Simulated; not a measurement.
# Charge state +1 of V_P in BP (F-43m), part 2 of 2

One charge state (+1) of a vacancy in BP (F-43m), run in a cell of 64 host atoms with 1 P taken out.

Plane-wave PAW DFT, r2SCAN; relaxation and single points of a defect supercell at fixed charge in a uniform background.

So far: Set-up; Relaxing the atoms, r2SCAN.

## (3) Levels and charges at this geometry

Level of this step: plane-wave PAW DFT, r2SCAN; single point of a charged defect supercell on the structure relaxed with r2SCAN; PAW set soft_1.

Defect states can disperse in a cell of this size, so the energy is taken again at a 2×2×2 shifted mesh, on the relaxed structure. This run also reports how far each state near the gap is spread.

The sampling is now a 2×2×2 shifted mesh.

qp1.point/input.yaml reads:

```yaml
crystal:
  checkpoint: "../qp1.relax.run"
  host: checkpoint
total_charge: 1
basis:
  ecutwfc: 500
  xc_grid: 2
hamiltonian:
  xc: r2scan
  pseudopotentials: { kind: paw, paw: { folder: soft_1 } }
kpoints:
  mp_grid: { grid: [2, 2, 2], shift: [0.5, 0.5, 0.5] }
scf:
  occupations: { method: fermi_dirac, width: 0.01 }
  max_iter: 60
output:
  forces: true
  eigenvalues: true
  charged_corrections:
    epsilon: 9.31
    static_epsilon: 9.42
    defect_position: [0.375, 0.375, 0.625]
  eigenstates: { localisation: true }
  populations: true
  band_densities: [{ bands: [v1, v1] }, { bands: [c1, c1] }]
  write_density: true
  write_potential: true
  volumetric_format: npy
checkpoint:
  read: "../qp1.relax.run"
  write: "../qp1.point.run"
  compress: false
  write_wavefunctions: false
  write_every: 100000
```

On the command line:

```console
> dft run input.yaml --threads 4 --pin off --max-ram 7536MiB --backend cpu --events-out ev --progress --plain --runs-dir out
```

Numbers of over 12 decimals in the logs are rounded to 6 here.

The log of the run:

```text
[...]
crystal.checkpoint: the structure is that of <dir>, a `relax` run, at its step 5: its result, under r2scan at a charge of 1 e; 63 atoms read, 0 with a starting moment; crystal.structure_sha256 for this input is
[...]
Crystal: 63 atoms, lattice volume = 746.819 Å³
Basis set: ecut = 500 eV, 18949 PW (Γ), exchange–correlation on 144×144×144 points (8 copies of the dense FFT grid, shifted against one another)
Bands: 188, of which v1, the nominal top of the filled ones, is band 125 counted from 1 (124 counted from 0)
Symmetry: 1 space group operations
[...]
k-points: 4 of 8 (time reversal used)
[...]
SCF iter   7: F=-28578.660794 eV  HF=-28578.660794 eV  |F-HF|=2.24e-8  |Δ(HF+E_count)|=   5.15e-8  Δρ=1.51e-6  dr2=4.94e-8  dr2_τ=1.14e-9  ethr=4.00e-11  ⟨swp⟩=18.2  Hψ=6517  notcnv=0
SCF 1 converged in 7 iterations: F = -28578.660794 eV  dr2 = 4.94e-8
[...]
SCF converged after 7 iterations
Free energy (F): -28578.660794 eV
[...]
Internal energy: -28578.660794 eV  (E = F + TS)
E sigma→0 (E₀):  -28578.660794 eV
Fermi energy:    9.090686 eV
[...]
--- Forces (eV/Å), atoms counted from 1 ---
  atom   1  B      0.03667380     0.04546312    -0.03713903
  atom   2  B      0.03516225     0.03474903    -0.03813325
  [... 9 atoms left out ...]
  atom  12  B      0.11981069     0.11940913    -0.11954075
  [... 1 atom left out ...]
  atom  14  P     -0.07414306     0.01211537     0.02910030
  atom  15  P     -0.02363868     0.01173922     0.07079263
  [... 6 atoms left out ...]
  atom  22  P     -0.02478671    -0.07097526    -0.00941123
  [... 3 atoms left out ...]
  atom  26  B      0.05769458     0.08797794    -0.08514566
  [... 10 atoms left out ...]
  atom  37  P      0.00852264    -0.07512778     0.02888117
  [... 3 atoms left out ...]
  atom  41  B      0.08779955     0.08994973    -0.05537816
  [... 2 atoms left out ...]
  atom  44  P      0.01647509    -0.02798885     0.07274300
  atom  45  P     -0.12120610    -0.11836239    -0.05012858
  [... 10 atoms left out ...]
  atom  56  B      0.08933554     0.05322604    -0.09204739
  [... 7 atoms left out ...]
  max |Σ_I F_I| component: 2.98e-3 eV/Å
--- Charged-cell corrections in eV (Makov–Payne, q = +1.000 e, ε = 9.310 of the electrons, 9.420 with the ions) ---
[...]
E_corr1          = +0.241846  (monopole, q²α_M/2εL)
  F Makov-Payne    = n/a  (the rows are of the electrons' constant alone; dft place-levels tells what screens the charge)
[...]
--- Band table (eV) ---
[...]
[... further k-points left out ...]
--- Löwdin populations: 63 sites ---
  site symbol       q [e]
     0      B      3.6155
     1      B      3.6073
  [... 9 atoms left out ...]
    11      B      3.4442
  [... 1 atom left out ...]
    13      P      4.2764
    14      P      4.2764
  [... 6 atoms left out ...]
    21      P      4.2764
  [... 3 atoms left out ...]
    25      B      3.4651
  [... 10 atoms left out ...]
    36      P      4.2764
  [... 3 atoms left out ...]
    40      B      3.4652
  [... 2 atoms left out ...]
    43      P      4.2765
    44      P      4.2732
  [... 10 atoms left out ...]
    55      B      3.4654
  [... 7 atoms left out ...]
  spilling = 0.008467 (of n_electrons = 250.000000)
--- Band densities, each state counted as filled ---
  window                                       electrons  max residual (eV)  cut levels
  bands: [v1, v1]                               2.000000             2.4e-9           0
  bands: [c1, c1]                               2.000000             2.3e-4           0
```

Wall time 70 s (4 threads of Arm Neoverse V1, shared host); peak memory 3.5 GiB; 4.5 min of CPU time.

Under r2SCAN at a 2×2×2 shifted mesh the largest force component on this structure is 0.12 eV/Å, so it isn't at rest in these settings.

From eigenstates.tsv, first k-point; energies on the run's zero. The participation number counts the atoms that a state is spread over, of 63; bands count from 0.

| spin | band | energy (eV) | occupation | participation | largest share on | share |
| --- | --- | --- | --- | --- | --- | --- |
| both | 119 | 7.518 | 2.00 | 44.7 | P55 | 0.06 |
| both | 120 | 7.518 | 2.00 | 44.7 | P55 | 0.06 |
| both | 121 | 7.688 | 2.00 | 54.2 | B32 | 0.02 |
| both | 122 | 8.254 | 2.00 | 57.6 | B57 | 0.03 |
| both | 123 | 8.254 | 2.00 | 57.6 | B48 | 0.03 |
| both | 124 | 8.336 | 2.00 | 13.6 | B41 | 0.14 |
| both | 125 | 9.843 | 0.00 | 5.4 | B12 | 0.41 |
| both | 126 | 10.353 | 0.00 | 7.4 | B26 | 0.33 |
| both | 127 | 10.354 | 0.00 | 7.4 | B41 | 0.26 |
| both | 128 | 10.929 | 0.00 | 60.8 | P38 | 0.02 |
| both | 129 | 10.929 | 0.00 | 60.8 | P5 | 0.02 |

Under r2SCAN at the first k-point of a 2×2×2 shifted mesh, the highest filled state is spread over 14 of 63 atoms, and the lowest empty one, 1.51 eV above it, is spread over 5 of 63 atoms.

Valence electrons by atom (Löwdin), nearest atoms first, with the excess over far atoms of the same element, which can also hold differences between inequivalent host sites (the log counts sites from 0):

| atom | distance from the centre (Å) | electrons | excess |
| --- | --- | --- | --- |
| B41 | 2.10 | 3.465 | -0.143 |
| B56 | 2.11 | 3.465 | -0.143 |
| B26 | 2.11 | 3.465 | -0.143 |
| B12 | 2.18 | 3.444 | -0.164 |
| P44 | 3.18 | 4.276 | -0.014 |
| P15 | 3.18 | 4.276 | -0.014 |
| P14 | 3.19 | 4.276 | -0.014 |
| P37 | 3.19 | 4.276 | -0.014 |

Smooth density of the highest filled band in the ac plane at fractional y = 0.375, through the centre, with atoms of P within 0.45 Å of it.

Ten steps, logarithmic in the rise over the least value, from '_' (0.00 × 1e-2 Å⁻³) to '@' (3.32 × 1e-2 Å⁻³), each cell a mean:
```
**####**--__________________::++######++--::::--==
##%%%%**::..______________....++##%%##++--....--++
**##**--::::__..::::::..__::::::++##**==::....::==
----::::--::--==++++++==--::----::--==--..____..::
__..::----==**##########**++--::::......__________
__......==**%%%%@@@@@@@@%%##==......______________
______::++##@@@@@@@@@@@@@@%%**--__________________
______--**%%@@@@@@@@@@@@@@%%**==..________________
____..--**##@@@@@@@@@@@@@@%%**==..________________
____..--**##@@@@@@@@@@@@@@%%**==..______..________
______--++##@@@@@@@@@@@@@@%%**--________..________
______..==##%%@@@@@@@@@@@@##++::__________________
____....--++##%%%%%%%%%%##**==::....______________
::::..::----++**********++------::::::::..______..
++++==::::::..----====--..::--::--**++==::..__..--
**####==....____......____::::--##%%##++--....::==
**%%##**::..______________....++##%%##++--::::--==
******++--__________________..==**##**++==--==--==
======--::__________________..--==++====++++++++==
----::::..____________________..::----++****++**++
--::..__________________________....--++**====**++
--::....________..____________....::--++**++++**++
====--::..______....________..::------==++******++
++****==::__________________::==++**++============
```
Columns run along a (9.1 Å), rows up along c (9.1 Å). Atoms in or near the plane, at fractional coordinates: P at (0.12, 0.37), P at (0.37, 0.12), P at (0.13, 0.87), P at (0.62, 0.38), P at (0.87, 0.12), P at (0.62, 0.87), P at (0.87, 0.62).

Smooth density of the lowest empty band in the ac plane at fractional y = 0.375, through the centre, with atoms of P within 0.45 Å of it.

Values in units of 1e-2 Å⁻³, 13 rows by 16 columns, each cell a mean:
```
0.9 0.7 0.1 0.1 0.1 0.0 0.0 0.0 0.1 0.1 0.4 0.9 0.6 0.2 0.1 0.4
0.2 0.2 0.1 0.1 0.2 0.2 0.2 0.2 0.1 0.1 0.1 0.2 0.1 0.1 0.0 0.1
0.1 0.1 0.2 0.9 1.3 0.9 0.8 1.3 1.2 0.4 0.1 0.1 0.0 0.0 0.0 0.0
0.1 0.0 0.3 1.4 1.9 1.1 0.9 1.7 1.7 0.6 0.1 0.1 0.1 0.0 0.0 0.1
0.0 0.1 0.3 0.9 0.9 0.4 0.2 0.8 1.0 0.5 0.1 0.0 0.0 0.0 0.0 0.0
0.0 0.0 0.4 1.1 1.3 0.6 0.5 1.3 1.4 0.6 0.1 0.0 0.1 0.0 0.0 0.1
0.1 0.1 0.3 1.4 1.8 1.1 1.0 1.8 1.7 0.5 0.1 0.1 0.1 0.0 0.0 0.1
0.1 0.1 0.1 0.4 0.6 0.5 0.5 0.6 0.5 0.2 0.1 0.1 0.0 0.0 0.0 0.0
0.6 0.6 0.1 0.1 0.0 0.1 0.1 0.0 0.1 0.1 0.3 0.6 0.4 0.1 0.1 0.3
0.9 0.6 0.1 0.1 0.1 0.0 0.0 0.1 0.1 0.0 0.3 0.8 0.6 0.2 0.1 0.5
0.3 0.2 0.0 0.0 0.0 0.0 0.0 0.0 0.0 0.0 0.1 0.3 0.3 0.3 0.2 0.3
0.1 0.1 0.0 0.0 0.0 0.0 0.0 0.0 0.0 0.0 0.1 0.1 0.2 0.2 0.2 0.2
0.6 0.3 0.1 0.0 0.1 0.0 0.0 0.1 0.1 0.0 0.2 0.5 0.5 0.2 0.2 0.4
```
Columns run along a (9.1 Å), rows up along c (9.1 Å). Atoms in or near the plane, at fractional coordinates: P at (0.12, 0.37), P at (0.37, 0.12), P at (0.13, 0.87), P at (0.62, 0.38), P at (0.87, 0.12), P at (0.62, 0.87), P at (0.87, 0.62).

Electrostatic potential energy in the ac plane at fractional y = 0.375, through the centre, with atoms of P within 0.45 Å of it. With pseudopotentials it is smooth inside the atoms' cores, unlike the true potential.

Ten even steps from '0' (-40 eV) to '9' (13 eV), each cell a mean:
```
9876789999999876688999999
8510268999999730148999999
8300048999999610027999999
8400058999999610027999999
8742479999999853368999999
9887899999999988889999999
9999999999999999999876678
9999999999999999999841137
9999999999999999999720016
9999999999999999999720016
9999999999999999999863358
9999999999999999999988889
9866789999999876678999999
8510269999999730148999999
8300048999999600027999999
8400058999999610037999999
8743479999999853368999999
9888889999999988889999999
9999999876689999999876678
9999998620158999999841137
9999998400038999999720006
9999998500048999999720016
9999999743478999999863358
9999999988889999999988889
```
Columns run along a (9.1 Å; values clipped at the 3rd and 97th percentile), rows up along c (9.1 Å). Atoms in or near the plane, at fractional coordinates: P at (0.12, 0.37), P at (0.37, 0.12), P at (0.13, 0.87), P at (0.62, 0.38), P at (0.87, 0.12), P at (0.62, 0.87), P at (0.87, 0.62).

From the caveats of place-levels on the r2SCAN run of this state at a 2×2×2 shifted mesh, each cut to its opening words:

- charge +1: it parts from the run at its places by a charge that spreads by about 1.8 Å along one vector (1.6 Å or more is wide), by its potential at epsilon 9.31, taken [...]

## (4) Results

| Item | Value |
| --- | --- |
| charge | +1 |
| total moment | none, the run has no spin polarisation |
| energy gained in the first finished relaxation of this state as set up | 2.04 eV, from the randomly displaced start |
| largest displacement from the ideal sites | 0.21 Å |
| atoms nearest to the centre | B 2.10, B 2.11, B 2.11, B 2.18, P 3.18, P 3.18, P 3.19, P 3.19, P 3.19, P 3.19, P 3.19, P 3.20, P 3.20, P 3.20 Å |
| highest filled state at the first k-point | spread over 14 of 63 atoms |
| lowest empty state at the first k-point | 1.51 eV above it, spread over 5 of 63 atoms |

In words: At charge +1 the cell relaxes by 2.04 eV from its start (a figure that depends in part on that start) in its first finished relaxation; after the last one (r2SCAN) atoms stand up to 0.21 Å from the ideal sites; at the first k-point the highest filled state is spread over 14 of 63 atoms and the lowest empty one lies 1.51 eV above it. place-levels (r2SCAN) holds charge +1 at 0 μB, and puts (+2/+1) at -0.25 eV (with band filling) (no change of the lowest state) and (+1/0) at 0.66 eV above the valence top, with a gap of 1.37 eV. The energy fell by 2.040 eV from the randomly displaced start; against the sites as typed, B12 ends farthest off, by 0.21 Å, once the mean shift is taken out. Against a neutral run at the same places, place-levels reads the difference in charge as wide (1.81 Å where it is widest against the cell, wide from 1.57 Å); the carrier so read can be that of either run. What this leaves open: r2SCAN makes the gap too small and tends to spread out bound carriers; force components of up to 0.12 eV/Å remain in a run at the final settings.

[Logs are printed without paths, hosts, clocks, repeated set-up lines and the standing remarks that a program may print on its own settings, such as how far it seeks lower states.]

[Hosts, paths, dates, database ids (printed as entryN), source tags and the programs' standing remarks are cut or masked in the printed files.]

[A defect's name tells the site on which it was built; relaxed atoms can leave that site.]

[For some hosts the program warned that the k-mesh of the response run may be too coarse for force constants and the static dielectric constant; such warnings are not shown here.]
